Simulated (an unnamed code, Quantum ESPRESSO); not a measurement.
# PrNd (P-6m2): faulty phonon inputs, part 2 of 2

What do faulty inputs do to a phonon run on PrNd (P-6m2)?

Quantum ESPRESSO 7.5; DFT PBEsol, scalar-relativistic, plane waves, PseudoDojo norm-conserving, 4f in core pseudopotentials.

So far. Step 3 (Zone-centre response): The acoustic modes at Γ come out as far as 4.4 cm⁻¹ from zero, where they should vanish, a small numerical error.

## Step 5: Zone-centre response: a smearing far too narrow for the mesh

The response is run on the faulty ground state of the step before.

It starts from a fresh copy of the ground state of step 4.

Input file ph.in:

```
phonons
&INPUTPH
  prefix       = 'x'
  outdir       = './tmp'
  fildyn       = 'b.dyn'
  tr2_ph       = 1.0d-18
  alpha_mix(1) = 0.4
  nmix_ph      = 8
  niter_ph     = 50
/
0.000000000 0.000000000 0.000000000
```

Started as:

```console
$ OMP_NUM_THREADS=1 mpirun -n 4 ph.x -nk 4 -in ph.in > ph.out
```

The log of the run:

```text
[banners, grids, parts of the stress and lines that vanish by symmetry left out]
[banner, memory and clock lines left out]
Program PHONON v.7.5

     ./tmp/x.save/

     IMPORTANT: XC functional enforced from input :
     Exchange-correlation= PBESOL
                           (   1   4  10   8   0   0   0)
     Any further DFT definition will be discarded
     Please, verify this is what you really want

     G-vector sticks info

     Reading collected, re-writing distributed wavefunctions in ./tmp/

     Number and degeneracy of irreps per q-point
       N         xq(1)         xq(2)         xq(3)   N irreps
       1   0.000000000   0.000000000   0.000000000       4
        2   2   1   1

     Calculation of q =    0.0000000   0.0000000   0.0000000

     phonons

     bravais-lattice index     =            0
     lattice parameter (alat)  =       6.8278  a.u.
     unit-cell volume          =     451.2881 (a.u.)^3
     number of atoms/cell      =            2
     number of atomic types    =            2
     kinetic-energy cut-off    =      44.0000  Ry
     charge density cut-off    =     176.0000  Ry
     convergence threshold     =      1.0E-18
     beta                      =       0.4000
     number of iterations used =            8
     Exchange-correlation= PBESOL
                           (   1   4  10   8   0   0   0)

     celldm(1)=    6.82782  celldm(2)=    0.00000  celldm(3)=    0.00000
     celldm(4)=    0.00000  celldm(5)=    0.00000  celldm(6)=    0.00000

     crystal axes: (cart. coord. in units of alat)
               a(1) = (  1.0000  0.0000  0.0000 )
               a(2) = ( -0.5000  0.8660  0.0000 )
               a(3) = (  0.0000  0.0000  1.6371 )

     reciprocal axes: (cart. coord. in units 2 pi/alat)
               b(1) = (  1.0000  0.5774 -0.0000 )
               b(2) = (  0.0000  1.1547  0.0000 )
               b(3) = (  0.0000 -0.0000  0.6108 )

     Atoms inside the unit cell:

     Cartesian axes

     site n.  atom      mass           positions (alat units)
        1  Pr    140.9077   tau(    1) = (    0.00000    0.00000    0.00000  )
        2  Nd    144.2420   tau(    2) = (   -0.00000    0.57735    0.81855  )

     Computing dynamical matrix for
                    q = (   0.0000000   0.0000000   0.0000000 )

     13 Sym.Ops. (with q -> -q+G )

     G cutoff =  207.8343  (  17825 G-vectors)     FFT grid: ( 30, 30, 48)

     number of k points=    48  Marzari-Vanderbilt smearing, width (Ry)=  0.0005
                       cart. coord. in units 2pi/alat
        k(    1) = (   0.0000000   0.0000000   0.0000000), wk =   0.0041152
        k(    2) = (   0.0000000   0.0000000   0.1018057), wk =   0.0082305
        k(    3) = (   0.0000000   0.0000000   0.2036113), wk =   0.0082305
        [... further k-points left out ...]

     PseudoPot. # 1 for Pr read from file:
     ./pseudo/Pr.upf
     Pseudo is Norm-conserving + core correction, Zval = 11.0
     Using radial grid of 1772 points,  7 beta functions with:
                l(1) =   0
                l(2) =   0
                l(3) =   1
                l(4) =   1
                l(5) =   2
                l(6) =   2
                l(7) =   3

     PseudoPot. # 2 for Nd read from file:
     ./pseudo/Nd.upf
     Pseudo is Norm-conserving + core correction, Zval = 11.0
     Using radial grid of 1764 points,  7 beta functions with:
                l(1) =   0
                l(2) =   0
                l(3) =   1
                l(4) =   1
                l(5) =   2
                l(6) =   2
                l(7) =   3

     Mode symmetry, D_3h (-62m) point group:

     Atomic displacements:
     There are    4 irreducible representations

     Representation     1      2 modes -  To be done

     Representation     2      2 modes -  To be done

     Representation     3      1 modes -  To be done

     Representation     4      1 modes -  To be done

     Alpha used in Ewald sum =   1.7000

     Representation #   1 modes #   1   2

     Self-consistent Calculation
      thresh= 1.000E-02 alpha_mix =  0.400 |ddv_scf|^2 =  7.360E-07
      thresh= 8.579E-05 alpha_mix =  0.400 |ddv_scf|^2 =  6.870E-08
      thresh= 2.621E-05 alpha_mix =  0.400 |ddv_scf|^2 =  2.109E-09
      thresh= 4.592E-06 alpha_mix =  0.400 |ddv_scf|^2 =  1.242E-11
      thresh= 3.525E-07 alpha_mix =  0.400 |ddv_scf|^2 =  1.202E-12
      thresh= 1.096E-07 alpha_mix =  0.400 |ddv_scf|^2 =  1.683E-13
      thresh= 4.102E-08 alpha_mix =  0.400 |ddv_scf|^2 =  2.806E-15
      thresh= 5.298E-09 alpha_mix =  0.400 |ddv_scf|^2 =  2.065E-16
      thresh= 1.437E-09 alpha_mix =  0.400 |ddv_scf|^2 =  2.130E-18
      thresh= 1.459E-10 alpha_mix =  0.400 |ddv_scf|^2 =  4.321E-19

     End of self-consistent calculation

     Convergence has been achieved

     Representation #   2 modes #   3   4

     Self-consistent Calculation
      thresh= 1.000E-02 alpha_mix =  0.400 |ddv_scf|^2 =  6.799E-07
      thresh= 8.246E-05 alpha_mix =  0.400 |ddv_scf|^2 =  6.402E-08
      thresh= 2.530E-05 alpha_mix =  0.400 |ddv_scf|^2 =  2.035E-09
      thresh= 4.511E-06 alpha_mix =  0.400 |ddv_scf|^2 =  9.436E-12
[...]
End of self-consistent calculation

     Convergence has been achieved

     Representation #   3 mode #   5

     Self-consistent Calculation
[...]
End of self-consistent calculation

     Convergence has been achieved

     Representation #   4 mode #   6

     Self-consistent Calculation
[...]
thresh= 7.012E-06 alpha_mix =  0.400 |ddv_scf|^2 =  5.359E-10
      thresh= 2.315E-06 alpha_mix =  0.400 |ddv_scf|^2 =  5.714E-12
      thresh= 2.390E-07 alpha_mix =  0.400 |ddv_scf|^2 =  3.223E-13
      thresh= 5.677E-08 alpha_mix =  0.400 |ddv_scf|^2 =  1.220E-14
      thresh= 1.105E-08 alpha_mix =  0.400 |ddv_scf|^2 =  8.724E-16
      thresh= 2.954E-09 alpha_mix =  0.400 |ddv_scf|^2 =  7.564E-18
      thresh= 2.750E-10 alpha_mix =  0.400 |ddv_scf|^2 =  4.055E-19

     End of self-consistent calculation

     Convergence has been achieved

     Number of q in the star =    1
     List of q in the star:
          1   0.000000000   0.000000000   0.000000000

     Diagonalizing the dynamical matrix

     q = (    0.000000000   0.000000000   0.000000000 )

 **************************************************************************
     freq (    1) =      -1.796357 [THz] =     -59.920027 [cm-1]
     freq (    2) =      -1.796357 [THz] =     -59.920027 [cm-1]
     freq (    3) =      -0.133907 [THz] =      -4.466651 [cm-1]
     freq (    4) =      -0.133898 [THz] =      -4.466359 [cm-1]
     freq (    5) =      -0.133898 [THz] =      -4.466359 [cm-1]
     freq (    6) =       3.140011 [THz] =     104.739484 [cm-1]
 **************************************************************************

     Mode symmetry, D_3h (-62m) point group:

     freq (   1-   2) =        -59.9  [cm-1]   --> E'              I+R
     freq (   3-   4) =         -4.5  [cm-1]   --> E'              I+R
     freq (   5-   5) =         -4.5  [cm-1]   --> A''2            I
     freq (   6-   6) =        104.7  [cm-1]   --> A''2            I
```

The program raised no error, yet the settings are not those of a careful run.

The fault: a smearing far too narrow for the mesh; the modes run from -60 to 105 cm⁻¹, where the sound run has -4 to 91 cm⁻¹.

With so few points the Fermi surface is sampled by chance; width and mesh have to be chosen together.

## Step 6: Zone-centre response: a prefix that no ground state has

A fault is put into the input on purpose.

It starts from a fresh copy of the ground state of step 2.

Input file ph.in:

```
phonons
&INPUTPH
  prefix       = 'y'
  outdir       = './tmp'
  fildyn       = 'b.dyn'
  tr2_ph       = 1.0d-18
  alpha_mix(1) = 0.4
  nmix_ph      = 8
/
0.000000000 0.000000000 0.000000000
```

The log of the run:

```text
[banner, memory and clock lines left out]
Program PHONON v.7.5

     ./tmp/y.save/
     Message from routine qexsd_readschema :
     xml data file ./tmp/y.save/data-file-schema.xml not found

 %%%%%%%%%%%%%%%%%%%%%%%%%%%%%%%%%%%%%%%%%%%%%%%%%%%%%%%%%%%%%%%%%%%%%%%%%%%%%%
     Error in routine read_xml_file (1):
     fatal error reading xml file
 %%%%%%%%%%%%%%%%%%%%%%%%%%%%%%%%%%%%%%%%%%%%%%%%%%%%%%%%%%%%%%%%%%%%%%%%%%%%%%

     stopping ...
[abort message of the MPI launcher left out]
[abort message of the MPI launcher left out]
```

Hardware: 4 MPI ranks.

The program refused the input: “Error in routine read_xml_file (1): fatal error reading xml file”.

The fault: a prefix that no ground state has.

prefix and outdir have to be those of the pw.x run.

## Step 7: Summary of results

```yaml
a_smearing_far_too_narrow_for_the_mesh_pw_x: ran to the end; the pressure is -0.129 GPa against -0.02567 GPa in the sound run
a_smearing_far_too_narrow_for_the_mesh_ph_x: ran to the end; the modes run from -60 to 105 cm⁻¹, where the sound run has -4 to 91 cm⁻¹
a_prefix_that_no_ground_state_has_ph_x: refused: Error in routine read_xml_file (1): fatal error reading xml file
```

**Reading.** An error message ends the chain for a prefix that no ground state has. It runs on without an error for a smearing far too narrow for the mesh; there the results, not the exit status, have to be read.

[Host names and launcher messages were left out of these logs when they were recorded.]

[Logs are printed without paths, hosts, clocks, repeated set-up lines and the standing remarks that a program may print on its own settings, such as how far it seeks lower states.]

[Hosts, paths, dates, database ids (printed as entryN), source tags and the programs' standing remarks are cut or masked in the printed files.]
